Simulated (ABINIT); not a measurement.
# TlBr (Pm-3m): changed settings of a GW run in ABINIT

What do changed inputs do to GW on TlBr (Pm-3m)?

Calculated with ABINIT 10.8.3; PBE and many-body steps on it, plane waves.

This is a report of a sequence of runs, with most program output left out.

### Step 1. Set-up

It takes space group Pm-3m (No. 221, cubic). The conventional cell has a = 3.980 Å, b = 3.980 Å, c = 3.980 Å, α = 90.00°, β = 90.00°, γ = 90.00°. Nearest to Tl lie 8 Br at 3.45 Å. Nearest to Br lie 8 Tl at 3.45 Å. Farther neighbours and most contacts between anions are not listed.

As a file:

```cif
data_structure
_symmetry_space_group_name_H-M 'P 1'
_symmetry_Int_Tables_number 1
_cell_length_a 3.9800
_cell_length_b 3.9800
_cell_length_c 3.9800
_cell_angle_alpha 90.000
_cell_angle_beta 90.000
_cell_angle_gamma 90.000
_cell_volume 63.04
loop_
_atom_site_label
_atom_site_type_symbol
_atom_site_fract_x
_atom_site_fract_y
_atom_site_fract_z
_atom_site_occupancy
Tl1 Tl 0.00000 0.00000 0.00000 1
Br2 Br 0.50000 0.50000 0.50000 1
```

The cell and positions come from the Crystallography Open Database and are kept as given unless a step says otherwise. Spin-orbit coupling is left out unless a step names it.

### Step 2. Screening, 4×4×4 mesh, 281 bands, screening to 228.6 eV

This step: ABINIT 10.8.3; RPA screening on PBE, plane waves, norm-conserving pseudopotentials.

The RPA dielectric matrix is built and inverted for each q.

File run.abi:

```
acell 3*1.0 Angstrom
rprim 
  3.980000000000 0.000000000000 0.000000000000
  0.000000000000 3.980000000000 0.000000000000
  0.000000000000 0.000000000000 3.980000000000
ntypat 2
znucl 81 35
natom 2
typat 1 2
xred 
  0.000000000000 0.000000000000 0.000000000000
  0.500000000000 0.500000000000 0.500000000000
pp_dirpath "pseudos"
pseudos "Tl.upf, Br.upf"
ecut 34
ngkpt 4 4 4
nshiftk 1
shiftk 0 0 0
kptopt 1
chksymbreak 0
istwfk *1
occopt 1
irdwfk 1
optdriver 3
nband 281
ecuteps 8.4
inclvkb 2
awtr 1
symchi 1
indata_prefix "in"
outdata_prefix "out"
tmpdata_prefix "tmp"
```

Command:

```bash
$ OMP_NUM_THREADS=1 mpirun -n 4 abinit run.abi > log
```

The job ended after 6.2 min (4 MPI ranks of Arm Neoverse V1, shared host; peak memory 2.1 GiB).

This step gave:

```yaml
eps_infinity_with_local_fields_on_this_mesh_along_the_program_s_q_direction: 6.526
the_same_without_local_fields: 7.551
plasma_frequency: 28.83 eV
plane_waves_in_the_screening_matrix: 485
```

Local fields lower ε∞ by 14 %. On a Γ-centred mesh this coarse the value itself is usually too large, while a short band sum pulls it down.

### Step 3. Base

The self-energy is evaluated for the states that the input lists, and the levels follow from it, in one-shot runs by the linearised quasiparticle equation.

This step: G0W0 on PBE, plane waves, norm-conserving pseudopotentials.

run.abi: that of step 2 with these lines changed.

```diff
@@ -23,8 +23,17 @@
 irdwfk 1
-optdriver 3
+optdriver 4
 nband 281
+gwcalctyp 0
+ecutsigx 34
+symsigma 1
+nkptgw 2
+kptgw 
+  0.5000000000 0.0000000000 0.0000000000
+  0.0000000000 0.0000000000 0.0000000000
+bdgw 
+  17 22
+  17 21
 ecuteps 8.4
-inclvkb 2
-awtr 1
-symchi 1
+irdscr 1
+ppmodel 1
 indata_prefix "in"
```

Wall time 2.1 min (4 MPI ranks); peak memory 2.3 GiB.

This step gave:

* G0W0 gap on the points computed: 3.521 eV
* starting gap on the mesh: 1.862 eV
* k of the valence top: 0.5, 0, 0
* k of the conduction bottom: 0.5, 0, 0
* Z at the valence top: 0.807
* Z at the conduction bottom: 0.832
* least direct G0W0 gap on the computed points: 3.521 eV

The gap on the mesh goes from 1.86 eV to 3.52 eV, a correction of +1.66 eV.

### Step 4. Coulomb singularity

run.abi: that of step 3 with these lines changed.

```diff
@@ -38,2 +38,3 @@
 ppmodel 1
+gw_icutcoul 0
 indata_prefix "in"
```

Run time: 2.1 min. Hardware: 4 MPI ranks; peak memory 2.3 GiB.

This step gave:

```yaml
g0w0_gap_on_the_points_computed: 3.371 eV
starting_gap_on_the_mesh: 1.862 eV
k_of_the_valence_top: 0.5, 0, 0
k_of_the_conduction_bottom: 0.5, 0, 0
z_at_the_valence_top: 0.811
z_at_the_conduction_bottom: 0.832
least_direct_g0w0_gap_on_the_computed_points: 3.371 eV
```

Against G0W0 in ABINIT (4×4×4 mesh, 281 bands, screening to 228.6 eV, Godby-Needs plasmon pole), the gap moves by −0.150 eV.

### Step 5. Side by side

Times are wall times on 4 MPI ranks of Arm Neoverse V1, shared host, good to a factor of about two. A run's time includes the screening step that it read.

| run | mesh | bands | screening cutoff (eV) | DFT gap (eV) | gap on the mesh (eV) | direct (eV) | ε∞ used | time |
| --- | --- | --- | --- | --- | --- | --- | --- | --- |
| base | 4×4×4 | 281 | 228.6 | 1.862 | 3.521 | 3.521 | 6.53 | 8.2 min |
| Coulomb singularity | 4×4×4 | 281 | 228.6 | 1.862 | 3.371 | 3.371 | 6.53 | 8.3 min |

### Step 6. Results

```yaml
base: 3.521 eV
coulomb_singularity: 3.371 eV
known_limits: not at the basis limit; no spin-orbit coupling; coarse k mesh
```

Coulomb singularity: −0.150 eV against base (keys changed: gw_icutcoul). Bands and cutoff are finite, so the gap is not at the basis limit. The miss can reach some tenths of an eV and take either sign; the mesh is an error of its own. In the G0W0 runs levels were corrected at 2 k points alone, so a gap called «on the mesh» is the least over those, and an edge elsewhere would be missed. The 4×4×4 mesh is coarse for this cell, which bears on the long-range parts of exchange and screening. Where an edge is built on 6p states of lead, bismuth or thallium, scalar-relativistic gaps usually stand too wide, by a few tenths to over one eV. The many-body steps are scalar-relativistic: spin-orbit coupling is not in them.

[Paths, hosts, dates, memory and timing lines, banners, echoed tables and standing remarks are left out of the program output.]

[Logs are printed without paths, hosts, clocks, repeated set-up lines and the standing remarks that a program may print on its own settings, such as how far it seeks lower states.]

[Runs of the session that timed out or met a known fault of the program may be left out.]

[Hosts, paths, dates, database ids (printed as entryN), source tags and the programs' standing remarks are cut or masked in the printed files.]

[G0W0 gaps are taken among the corrected bands and points alone; a level outside them can change the order at an edge.]

[Where the unnamed code stands beside ABINIT at settings called matched, ABINIT's density can come from a denser mesh and the files from another edition; pairs whose starting gaps differed by over 0.03 eV were left out, so agreement reads better than it is.]
